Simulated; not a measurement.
# The substitutional impurity Ni_Si in SiO2 (P3_121) at charge 0, part 2 of 2

Aim: the structure, spin and electronic states of Ni_Si in SiO2 (P3_121) with charge 0. The model is a cell of 72 host atoms with 1 Si taken out and 1 Ni put in.

Plane-wave PAW DFT, r2SCAN; relaxation and single points of a defect supercell.

So far: The structure; Relaxation, r2SCAN.

## (3) Levels and charges at this geometry

Level of this step: plane-wave PAW DFT, r2SCAN; single point of a neutral defect supercell on the structure relaxed with r2SCAN; PAW set soft_1.

The relaxed structure is kept and the sampling changed to a 2×2×2 shifted mesh. This run also reports how far each state near the gap is spread, and the spin density at the nuclei.

The sampling is now a 2×2×2 shifted mesh.

q0_M2.point/input.yaml reads:

```yaml
crystal:
  checkpoint: "../q0_M2.relax.run"
  host: checkpoint
basis:
  ecutwfc: 500
  xc_grid: 2
hamiltonian:
  xc: r2scan
  pseudopotentials: { kind: paw, paw: { folder: soft_1 } }
kpoints:
  mp_grid: { grid: [2, 2, 2], shift: [0.5, 0.5, 0.5] }
magnetization:
  spin_polarized: true
  initial_magnetization: 2
  spin_locking: { lock_magnetization: hard }
scf:
  occupations: { method: fermi_dirac, width: 0.01 }
  max_iter: 80
output:
  forces: true
  eigenvalues: true
  charged_corrections:
    epsilon: [2.49, 2.49, 2.52]
    static_epsilon: [4.64, 4.64, 4.86]
    defect_position: [0.265514, 0.265514, 0.5]
  eigenstates: { localisation: true }
  populations: true
  efg: {}
  band_densities: [{ bands: [v1, v1] }, { bands: [c1, c1] }]
  write_density: true
  write_potential: true
  volumetric_format: npy
checkpoint:
  read: "../q0_M2.relax.run"
  write: "../q0_M2.point.run"
  compress: false
  write_wavefunctions: false
  write_every: 100000
```

Launch:

```console
$ dft run input.yaml --threads 4 --pin off --max-ram 15073MiB --backend cpu --events-out ev --progress --plain --runs-dir out
```

Numbers of over 12 decimals in the logs are rounded to 6 here.

Log:

```text
[...]
crystal.checkpoint: the structure is that of <dir>, a `relax` run, at its step 7: its result, under r2scan at a charge of 0 e; 72 atoms read, 1 with a starting moment; crystal.structure_sha256 for this input is
[...]
Crystal: 72 atoms, lattice volume = 908.797 Å³
Basis set: ecut = 500 eV, 23025 PW (Γ), exchange–correlation on 144×144×160 points (8 copies of the dense FFT grid, shifted against one another)
Bands: 272, of which v1, the nominal top of the filled ones, is band 199 counted from 1 (198 counted from 0)
Symmetry: 1 space group operations
[...]
k-points: 4 of 8 (time reversal used)
[...]
Stability of the state it starts from, as read at its close in the collinear treatment: not read, because the mixer in use, unlike msr1, does not test its closes by its own steps (another_mixer); its run was given moments
Starting moments: Σ|m| = 2 μB on 1 of 72 sites; this step starts from the density that it was given
[...]
SCF iter  10: F=-47919.348944 eV  HF=-47919.348944 eV  |F-HF|=1.02e-7  |Δ(HF+E_count)|=   4.58e-7  Δρ=8.78e-7 (↑8.78e-7 ↓8.56e-7)  dr2=3.58e-9  dr2_τ=1.89e-10  dr2_m=3.81e-9  M=2.000 μB ∫|m|=2.250 μB  ethr=2.17e-12  ⟨swp⟩=10.5  Hψ=14751  notcnv=0
SCF 1 converged in 10 iterations: F = -47919.348944 eV  dr2 = 3.58e-9
[...]
this state was not tested for a lower state beside it, because the mixer in use, unlike msr1, does not test its closes by its own steps (another_mixer; see scf.mixing.algorithm and scf.lower_state_search)
SCF converged after 10 iterations
Magnetization: 2.0000 μB (200.0000 up, 198.0000 down)
Absolute magnetization: 2.2606 μB (∫|ρ↑−ρ↓|, with the PAW one-centre terms)
[...]
Per-site moments (μB) at R_I (Å): [(3.1039027418700055e-6, 0.665911), (0.001835, 0.666372), (1.6917020443975893e-5, 0.664258), [... 69 left out ...]
Free energy (F): -47919.348944 eV
[...]
Internal energy: -47919.348944 eV  (E = F + TS)
E sigma→0 (E₀):  -47919.348944 eV
Fermi energy:    2.975543 (↑ 2.847082, ↓ 3.391309) eV
[...]
--- Forces (eV/Å), atoms counted from 1 ---
  atom   1  Si    -0.00773760    -0.01275296    -0.00141920
  atom   2  Si     0.00206658    -0.00346524    -0.00285022
  [... 1 atom left out ...]
  atom   4  O      0.00636098    -0.01932635     0.00436170
  [... 4 atoms left out ...]
  atom   9  O      0.01457394    -0.00907280    -0.02005621
  atom  10  Ni    -0.00470621    -0.00003347     0.00214300
  [... 1 atom left out ...]
  atom  12  Si    -0.00395493     0.00110508     0.00393146
  [... 1 atom left out ...]
  atom  14  O     -0.01425964     0.00830534     0.01874177
  [... 1 atom left out ...]
  atom  16  O     -0.01761469    -0.00380108    -0.00696354
  [... 13 atoms left out ...]
  atom  30  Si     0.00914317    -0.00889201    -0.02004537
  [... 7 atoms left out ...]
  atom  38  Si    -0.00858739     0.00625230     0.02197090
  [... 6 atoms left out ...]
  atom  45  O     -0.00119320    -0.00244256    -0.00181627
  [... 27 atoms left out ...]
  max |Σ_I F_I| component: 6.03e-4 eV/Å
--- PAW observables at the nuclei: V_zz in 10²¹ V/m², potentials from the cell's mean, atoms counted from 1 ---
  [... 2 lines on atoms farther from the defect left out ...]
  atom   2  Si V_zz =    -0.931688   η = 0.3921   by run symmetry: allowed
            electrostatic potential = -1354.217367 V   contact ρ = 12845.656977 e/Å³   contact ρ_s (e/Å³): all electrons +0.060004, valence +0.059437
  [... 2 lines on atoms farther from the defect left out ...]
  atom   4  O  V_zz =    +9.653625   η = 0.3433   by run symmetry: allowed
[...]
atom   9  O  V_zz =   +10.268143   η = 0.5013   by run symmetry: allowed
[...]
atom  10  Ni V_zz =    +3.628531   η = 0.9085   by run symmetry: allowed
[...]
atom  12  Si V_zz =    -0.931289   η = 0.3914   by run symmetry: allowed
[...]
atom  14  O  V_zz =   +10.272561   η = 0.5014   by run symmetry: allowed
[...]
atom  16  O  V_zz =    +9.652855   η = 0.3444   by run symmetry: allowed
[...]
atom  30  Si V_zz =    +1.318137   η = 0.3726   by run symmetry: allowed
[...]
atom  38  Si V_zz =    +1.321111   η = 0.3746   by run symmetry: allowed
[...]
atom  45  O  V_zz =    +9.287266   η = 0.1610   by run symmetry: allowed
[...]
--- Band table (eV; the first three rows and the last of 8) ---
[...]
[... further k-points left out ...]
--- Löwdin populations: 72 sites ---
  site symbol       q [e]    m [muB]
     0     Si      2.1988    -0.0000
     1     Si      2.2223    -0.0008
  [... 1 atom left out ...]
     3      O      6.7363     0.2027
  [... 4 atoms left out ...]
     8      O      6.7307     0.1174
     9     Ni     16.4720     1.3101
  [... 1 atom left out ...]
    11     Si      2.2223    -0.0008
  [... 1 atom left out ...]
    13      O      6.7308     0.1172
  [... 1 atom left out ...]
    15      O      6.7362     0.2025
  [... 13 atoms left out ...]
    29     Si      2.2170     0.0012
  [... 7 atoms left out ...]
    37     Si      2.2170     0.0011
  [... 6 atoms left out ...]
    44      O      6.7879     0.0021
  [... 27 atoms left out ...]
  spilling = 0.013008 (of n_electrons = 398.000000)
--- Band densities, each state counted as filled ---
  window                                       electrons  max residual (eV)  cut levels
  bands: [v1, v1]                    1.000000 + 1.000000             4.8e-4           0
  bands: [c1, c1]                    1.000000 + 1.000000             4.8e-4           0
```

Run time: 6.5 min. Hardware: 4 threads of Arm Neoverse V1, shared host; peak memory 6.4 GiB; 25 min of CPU time.

Reading the cycles: dr2 is the Hartree energy of the density residual (eV), the measure of convergence; HF is the Harris–Foulkes estimate of the energy, which meets the free energy F at convergence.

Under r2SCAN at a 2×2×2 shifted mesh the largest force component on this structure is 0.02 eV/Å.

States next to the filling edge at the first k-point, on the run's own zero (eigenstates.tsv). The participation number counts the atoms that a state is spread over, of 72; bands count from 0.

| spin | band | energy (eV) | occupation | participation | largest share on | share |
| --- | --- | --- | --- | --- | --- | --- |
| down | 192 | 1.970 | 1.00 | 40.7 | O23 | 0.05 |
| down | 193 | 1.978 | 1.00 | 41.2 | O26 | 0.04 |
| down | 194 | 2.018 | 1.00 | 33.1 | O54 | 0.06 |
| down | 195 | 2.037 | 1.00 | 31.1 | O16 | 0.08 |
| down | 196 | 2.311 | 1.00 | 5.7 | Ni10 | 0.35 |
| down | 197 | 2.647 | 1.00 | 5.8 | Ni10 | 0.32 |
| down | 198 | 4.135 | 0.00 | 2.3 | Ni10 | 0.63 |
| down | 199 | 4.253 | 0.00 | 2.6 | Ni10 | 0.59 |
| down | 200 | 4.340 | 0.00 | 3.1 | Ni10 | 0.54 |
| down | 201 | 9.528 | 0.00 | 67.2 | O70 | 0.02 |
| down | 202 | 10.250 | 0.00 | 62.2 | O18 | 0.03 |
| up | 194 | 1.976 | 1.00 | 37.8 | O41 | 0.05 |
| up | 195 | 1.999 | 1.00 | 43.3 | O36 | 0.05 |
| up | 196 | 2.010 | 1.00 | 33.9 | O70 | 0.06 |
| up | 197 | 2.158 | 1.00 | 9.1 | Ni10 | 0.20 |
| up | 198 | 2.326 | 1.00 | 8.3 | Ni10 | 0.23 |
| up | 199 | 2.393 | 1.00 | 7.2 | Ni10 | 0.24 |
| up | 200 | 3.301 | 0.00 | 5.0 | Ni10 | 0.36 |
| up | 201 | 9.514 | 0.00 | 67.4 | O70 | 0.02 |
| up | 202 | 10.227 | 0.00 | 57.0 | O16 | 0.03 |
| up | 203 | 10.254 | 0.00 | 58.3 | O40 | 0.03 |
| up | 204 | 10.422 | 0.00 | 67.0 | O59 | 0.02 |

Under r2SCAN at the first k-point of a 2×2×2 shifted mesh, the highest filled state is spin down, spread over 6 of 72 atoms, and the lowest empty one, 0.65 eV above it, is spin up, spread over 5 of 72 atoms.

Löwdin populations of the atoms near the centre, and their excess over far atoms of the same element, which can also hold differences between inequivalent host sites (the log counts sites from 0):

| atom | distance from the centre (Å) | electrons | excess |
| --- | --- | --- | --- |
| Ni10 | 0.04 | 16.472 | - |
| O4 | 1.74 | 6.736 | -0.055 |
| O16 | 1.75 | 6.736 | -0.055 |
| O14 | 1.77 | 6.731 | -0.061 |
| O9 | 1.78 | 6.731 | -0.061 |
| Si2 | 3.06 | 2.222 | 0.023 |
| Si12 | 3.06 | 2.222 | 0.023 |
| Si30 | 3.15 | 2.217 | 0.018 |

The largest moments in the atoms' spheres: Ni10 1.34, O4 0.13, O16 0.13, O9 0.07, O14 0.07, O6 0.01 μB.

Contact couplings A = (2/3) μ0 ge μB gN μN ρs / (2S h), for each element's most abundant magnetic isotope:

| atom | isotope | distance from the centre (Å) | contact spin density (e/Å³) | A (MHz) |
| --- | --- | --- | --- | --- |
| Ni10 | 61Ni | 0.04 | -1.53 | 45.3 |
| O14 | 17O | 1.77 | 0.669 | -30.0 |
| O9 | 17O | 1.78 | 0.668 | -30.0 |
| O4 | 17O | 1.74 | 0.599 | -26.9 |
| O16 | 17O | 1.75 | 0.598 | -26.8 |
| Si30 | 29Si | 3.15 | 0.161 | -10.6 |
| Si38 | 29Si | 3.15 | 0.161 | -10.6 |
| Si2 | 29Si | 3.06 | 0.0600 | -4.0 |
| Si12 | 29Si | 3.06 | 0.0600 | -3.9 |
| O34 | 17O | 4.29 | 0.0270 | -1.2 |

Spin density in the ac plane at fractional y = 0.266, through the centre, with atoms of Si and O and Ni within 0.45 Å of it.

Ten even steps from '_' (0.0 e/Å³) to '@' (3.4 e/Å³), each cell a mean:
```
________________________________________________________
________________________________________________________
________________________________________________________
________________________________________________________
________________________________________________________
________________________________________________________
________________________________________________________
________________________________________________________
________________________________________________________
________________________________________________________
________________________________________________________
____________--@@**______________________________________
____________..++--______________________________________
________________________________________________________
________________________________________________________
________________________________________________________
________________________________________________________
________________________________________________________
________________________________________________________
________________________________________________________
________________________________________________________
________________________________________________________
________________________________________________________
________________________________________________________
```
Columns run along a (9.8 Å), rows up along c (10.8 Å). Atoms in or near the plane, at fractional coordinates: Si at (0.27, 0.00), Si at (0.01, 0.33), O at (0.44, 0.46), Ni at (0.27, 0.50), Si at (0.00, 0.84), O at (0.43, 0.94), Si at (0.77, 0.00), Si at (0.51, 0.33), O at (0.94, 0.44), Si at (0.77, 0.50), Si at (0.50, 0.83), O at (0.93, 0.95).

Valence density in the ac plane at fractional y = 0.266, through the centre, with atoms of Si and O and Ni within 0.45 Å of it. It is the smooth field of the valence electrons, not physical close to the nuclei.

Values in e/Å³, 13 rows by 16 columns, each cell a mean:
```
 0  0  1  1  0  1  4  3  0  0  1  1  0  1  4  3
 0  1  2  1  0  0  1  1  0  1  2  1  0  0  1  1
 0  0  0  0  0  0  0  0  0  0  0  0  0  0  0  0
 1  0  0  0  0  0  0  0  1  0  0  0  0  0  0  0
 0  0  0  0  0  0  0  0  0  0  0  0  0  0  0  0
 0  0  0  1  4  1  0  0  0  0  0  0  0  0  0  0
 0  0  0  6 27  4  2  4  1  0  0  0  0  1  2  2
 1  0  1  1  1  1  2  3  1  0  1  1  0  1  3  3
 0  1  2  1  0  0  0  0  0  0  1  1  0  0  0  0
 1  0  0  0  0  0  0  0  1  0  0  0  0  0  0  0
 0  0  0  0  0  0  0  0  0  0  0  0  0  0  0  0
 0  0  0  0  0  0  0  0  0  0  0  0  0  0  0  0
 0  0  0  0  0  0  0  0  0  0  0  0  0  0  1  0
```
Columns run along a (9.8 Å), rows up along c (10.8 Å). Atoms in or near the plane, at fractional coordinates: Si at (0.27, 0.00), Si at (0.01, 0.33), O at (0.44, 0.46), Ni at (0.27, 0.50), Si at (0.00, 0.84), O at (0.43, 0.94), Si at (0.77, 0.00), Si at (0.51, 0.33), O at (0.94, 0.44), Si at (0.77, 0.50), Si at (0.50, 0.83), O at (0.93, 0.95).

Electrostatic potential energy in the ac plane at fractional y = 0.266, through the centre, with atoms of Si and O and Ni within 0.45 Å of it. With pseudopotentials it is smooth inside the atoms' cores, unlike the true potential.

Values in eV, 13 rows by 16 columns, each cell a mean:
```
  3   5  -4 -18 -22 -17 -29 -18   4   5  -3 -18 -21 -16 -30 -20
-24 -14 -17  -6   5   5  -8 -21 -24 -14 -14  -5   5   6  -6 -22
-24 -13   5   9  10   9   4 -17 -25 -14   5   9  10   9   3 -18
  2   6   9  10  10  10   8   5   1   5   9  10  10   9   8   5
 10  10   9   8   7   9  10  10  10  10   9   8   8   8   9  10
 10   9   6  -6 -11  -5   7  10  10   9   6  -6 -16  -7   6  10
  8   8   3 -15   0 -16 -17 -21   4   8   3 -21 -18 -24 -16 -10
 -9   0  -5 -11  -7   0 -12 -24 -12  -2  -7 -13 -11  -4 -21 -25
-24 -21 -11  -8   8   9   4 -18 -28 -22  -4   0   8   8   3 -22
-16  -5   7  10  10  10   7  -2 -13  -4   7   9  10   9   6  -6
  7   8   9   9  10  10   9   9   7   8   9   9   9   9   9   8
 10   9   8   4   0   4   8  10  10   9   7   3  -1   4   8  10
 10   9   3 -21 -20 -18   3   8  10   8   2 -22 -20 -18   1   7
```
Columns run along a (9.8 Å; values clipped at the 3rd and 97th percentile), rows up along c (10.8 Å). Atoms in or near the plane, at fractional coordinates: Si at (0.27, 0.00), Si at (0.01, 0.33), O at (0.44, 0.46), Ni at (0.27, 0.50), Si at (0.00, 0.84), O at (0.43, 0.94), Si at (0.77, 0.00), Si at (0.51, 0.33), O at (0.94, 0.44), Si at (0.77, 0.50), Si at (0.50, 0.83), O at (0.93, 0.95).

From the caveats of place-levels on the r2SCAN run of this state at a 2×2×2 shifted mesh, each cut to its opening words:

- charge 0 (2 μB): its displacements don't fall off away from the defect: farther atoms stand 0.041 Å off the host's places
- charge 0 (2 μB): flagged: stability check not made

## (4) Summary of results

```yaml
charge: 0
total_moment: 2.00 μB, locked in the input
energy_over_the_lowest_state_of_this_charge_uncorrected: 0.15 eV
energy_gained_in_the_first_finished_relaxation_of_this_state_as_set_up: 4.82 eV, from the randomly displaced start
largest_displacement_from_the_ideal_sites: 0.36 Å
neighbours_of_ni10: O 1.75, O 1.75, O 1.76, O 1.76, Si 3.08, Si 3.08 Å
move_of_ni10_off_its_site: 0.04 Å
highest_filled_state_at_the_first_k_point: spin down, spread over 6 of 72 atoms
lowest_empty_state_at_the_first_k_point: 0.65 eV above it, spin up, spread over 5 of 72 atoms
largest_moment_in_an_atom_s_sphere: 1.34 μB on Ni10
largest_contact_hyperfine_coupling: 45 MHz (61Ni, Ni10)
```

What this shows: At charge 0 the cell relaxes by 4.82 eV from its start (a figure that depends in part on that start) in its first finished relaxation; after the last one (r2SCAN) atoms stand up to 0.36 Å from the ideal sites; at the first k-point the highest filled state is spread over 6 of 72 atoms and the lowest empty one lies 0.65 eV above it. place-levels (r2SCAN) holds charge 0 at 4 μB (lowest), 2 μB (0.15 eV over the lowest) and 0 μB (0.80 eV over the lowest), and puts (+1/0) at 0.13 eV and (0/−1) at 1.67 eV above the valence top, with a gap of 6.60 eV. Another run of this charge, with another spin or start, lies 0.15 eV lower under r2SCAN at a 2×2×2 shifted mesh, a margin that sampling or further relaxation can turn. The energy fell by 4.815 eV from the randomly displaced start; against the sites as typed, O9 ends farthest off, by 0.36 Å, once the mean shift is taken out. Keep in mind: r2SCAN makes the gap too small and tends to spread out bound carriers.

[Logs are printed without paths, hosts, clocks, repeated set-up lines and the standing remarks that a program may print on its own settings, such as how far it seeks lower states.]

[Hosts, paths, dates, database ids (printed as entryN), source tags and the programs' standing remarks are cut or masked in the printed files.]

[A defect's name tells the site on which it was built; relaxed atoms can leave that site.]

[For some hosts the program warned that the k-mesh of the response run may be too coarse for force constants and the static dielectric constant; such warnings are not shown here.]
